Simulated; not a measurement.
# Which site? a vacancy of Se in amorphous Zn12Cd27Se39 (78 atoms): runs compared

Aim: make a vacancy of Se at several sites of amorphous Zn12Cd27Se39 (78 atoms), relax each, and compare their energies.

Computed with an electronic-structure code: Kohn-Sham DFT, PBEsol, PAW (set soft_1), plane waves.

## Step 1: The cell as built

The cell holds 78 atoms: 12 Zn, 27 Cd and 39 Se. Its edges and angles: a = 12.774 Å, b = 12.774 Å, c = 12.774 Å, α = 90.0°, β = 90.0°, γ = 90.0°. 78 atoms (12 Zn, 27 Cd, 39 Se) placed at random at 5.5 g/cm³, melted at 2500 K for 10 ps at fixed volume with the Stillinger-Weber II-VI potential (Zhou et al., Phys. Rev. B 88, 085309 (2013)). Quenched from 2500 K to 100 K at 50 K/ps and fixed volume, held 5 ps.

What the set-up can't give: The quench rate of 50 K/ps far exceeds what a furnace or splat quench reaches, so expect more defects and frozen-in strain than in a real sample. The network of bonds at the start is that of the classical potential that made the cell, and needn't be the one that DFT or experiment would give. Sampling is at Γ alone, for a cell whose shortest periodic width is 13 Å.

## Step 2: The reference run

The reference is a single point at the end of the relaxation.

Every defect cell starts from the geometry of this run and is relaxed in the fixed cell.

Its input, with most atom lines left out:

```yaml
crystal:
  lattice:
    - [12.7745, 0.0, 0.0]
    - [0.0, 12.7745, 0.0]
    - [0.0, 0.0, 12.7745]
  atoms:
    - { symbol: Zn, position: [0.70405, 0.69656, 0.3868] }
    - { symbol: Zn, position: [0.53029, 0.35146, 0.86337] }
    - { symbol: Zn, position: [0.75018, 0.09152, 0.78766] }
    - { symbol: Zn, position: [0.54323, 0.1366, 0.27882] }
    - { symbol: Zn, position: [0.22162, 0.45368, 0.6302] }
    - { symbol: Zn, position: [0.01306, 0.31385, 0.87661] }
    - { symbol: Zn, position: [0.76782, 0.00965, 0.46814] }
    [... atom lines 8 to 78 left out ...]
kpoints:
  mp_grid: { grid: [1, 1, 1] }
hamiltonian:
  xc: pbesol
  pseudopotentials: { kind: paw, paw: { folder: soft_1 }, xc_functional: pbe }
scf:
  occupations: { method: gaussian, width: 0.05 }
output:
  forces: true
  stress: true
  populations: true
  dos:
    method: { smearing: { sigma: 0.1 } }
    de: 0.1
    projected: { site_lists: { Cd: [Cd], Se: [Se], Zn: [Zn] } }
  eigenvalues: true
  write_density: true
  write_potential: true
  volumetric_format: npy
```

* free energy per atom: -6050.2366 eV/atom
* r.m.s. force component: 0.00796 eV/Å
* pressure: -1.256 GPa

Filled and empty levels are parted by 0.634 eV (at Γ alone); a semilocal functional tends to put such gaps too low. In a disordered cell it changes from sample to sample, and tail or defect levels can set it.

## Step 3: The runs

Each row is one run, on 4 threads of Arm Neoverse V1, shared host. The free energy is the program's total, comparable only between runs with the same functional, potentials and atoms.

| run | atoms | outcome | ionic steps, all passes | free energy (eV) | time | host memory (GiB) |
| --- | --- | --- | --- | --- | --- | --- |
| Single point at the start | 78 | converged | - | -471910.401 | 1.9 min | 3.8 |
| Relaxation | 78 | converged | 31 | -471918.455 | 26 min | 3.9 |
| Single point at the relaxed geometry | 78 | converged | - | -471918.455 | 2.4 min | 3.9 |
| Vacancy of Se, site Se56 | 77 | converged | 12 | -466492.313 | 14 min | 4.0 |
| Vacancy of Se, site Se53 | 77 | converged | 11 | -466492.293 | 12 min | 3.9 |
| Vacancy of Se, site Se54 | 77 | converged | 15 | -466492.982 | 16 min | 3.9 |
| Vacancy of Se, site Se48 | 77 | converged | 16 | -466492.898 | 18 min | 4.0 |
| Vacancy of Se, site Se70 | 77 | converged | 11 | -466494.008 | 13 min | 4.0 |
| Vacancy of Se, site Se69 | 77 | converged | 13 | -466491.588 | 15 min | 3.9 |

The surroundings of site Se70, the cheapest one, after relaxation: 10 atoms, nearest first, with positions taken from that point. Atoms keep their numbers of the cell before the removal, where the removed atom was number 70.

| atom | x | y | z | distance (Å) | bonds |
| --- | --- | --- | --- | --- | --- |
| Se76 | 0.15 | 2.14 | -0.67 | 2.25 | 3 |
| Cd18 | -3.15 | -0.12 | 0.78 | 3.25 | 4 |
| Zn11 | 1.22 | -0.98 | -2.92 | 3.31 | 3 |
| Cd21 | 2.82 | 2.00 | -0.46 | 3.48 | 4 |
| Se47 | 2.64 | 1.18 | 2.06 | 3.55 | 4 |
| Se52 | -3.18 | -1.01 | -1.63 | 3.72 | 3 |
| Zn5 | 2.18 | -1.21 | 2.77 | 3.73 | 4 |
| Cd36 | -1.24 | 3.69 | 0.83 | 3.98 | 3 |
| Se62 | 3.32 | 0.11 | -2.31 | 4.05 | 4 |
| Se65 | 0.62 | -3.26 | -2.51 | 4.16 | 4 |

The column of bonds counts only the pairs Se-Se within 2.71 Å, Se-Cd within 3.12 Å, Se-Zn within 3.02 Å; other neighbours, such as metal atoms beside each other in a compound, aren't counted, and periodic images can show an atom twice.

## Step 4: The sites compared

All these cells hold the same atoms, so their energies can be compared with no chemical potential.

| site | neighbours | mean distance (Å) | atoms within 6 Å | energy over the best site (eV) | before relaxation (eV) | gain on relaxing (eV) |
| --- | --- | --- | --- | --- | --- | --- |
| Se70 | Zn2CdSe | 2.65 | 33 | 0.00 | 0.00 | 1.48 |
| Se54 | Cd4 | 2.67 | 30 | 1.03 | 0.75 | 1.20 |
| Se48 | Zn2Cd2 | 2.61 | 29 | 1.11 | 1.70 | 2.06 |
| Se56 | Zn3 | 2.40 | 32 | 1.69 | 1.18 | 0.96 |
| Se53 | Cd5 | 2.79 | 28 | 1.71 | 1.35 | 1.11 |
| Se69 | Zn2Cd | 2.47 | 34 | 2.42 | 1.59 | 0.65 |

Neighbours are those of the relaxed host within 2.71 Å (Se-Se), 3.38 Å (Se-Cd), 3.02 Å (Se-Zn); other pairs aren't counted.

## Step 5: What came out

The cheapest site is Se70 (4 neighbours, Zn2CdSe); the dearest, Se69 (3 neighbours, Zn2Cd), costs 2.4 eV more. By coordination the energies over the best site are 1.69 to 2.42 eV with 3 neighbours, 0.00 to 1.11 eV with 4 neighbours and 1.71 eV with 5 neighbours. At Se48 (largest move 1.5 Å) other atoms changed place, so the end state is more than the plain defect. Relaxation gains 0.65 to 2.1 eV and leaves the best site the same.

Caveats: Defects are neutral and interact with their images. In a disordered cell the relaxation can also rearrange atoms far from the site. Only 6 of the 39 Se sites were tried; unless symmetry makes the others alike to these, a cheaper one may exist.

The DFT runs together took 2 h of wall time.

[Logs are printed without paths, hosts, clocks, repeated set-up lines and the standing remarks that a program may print on its own settings, such as how far it seeks lower states.]

[Hosts, paths, dates, database ids (printed as entryN), source tags and the programs' standing remarks are cut or masked in the printed files.]
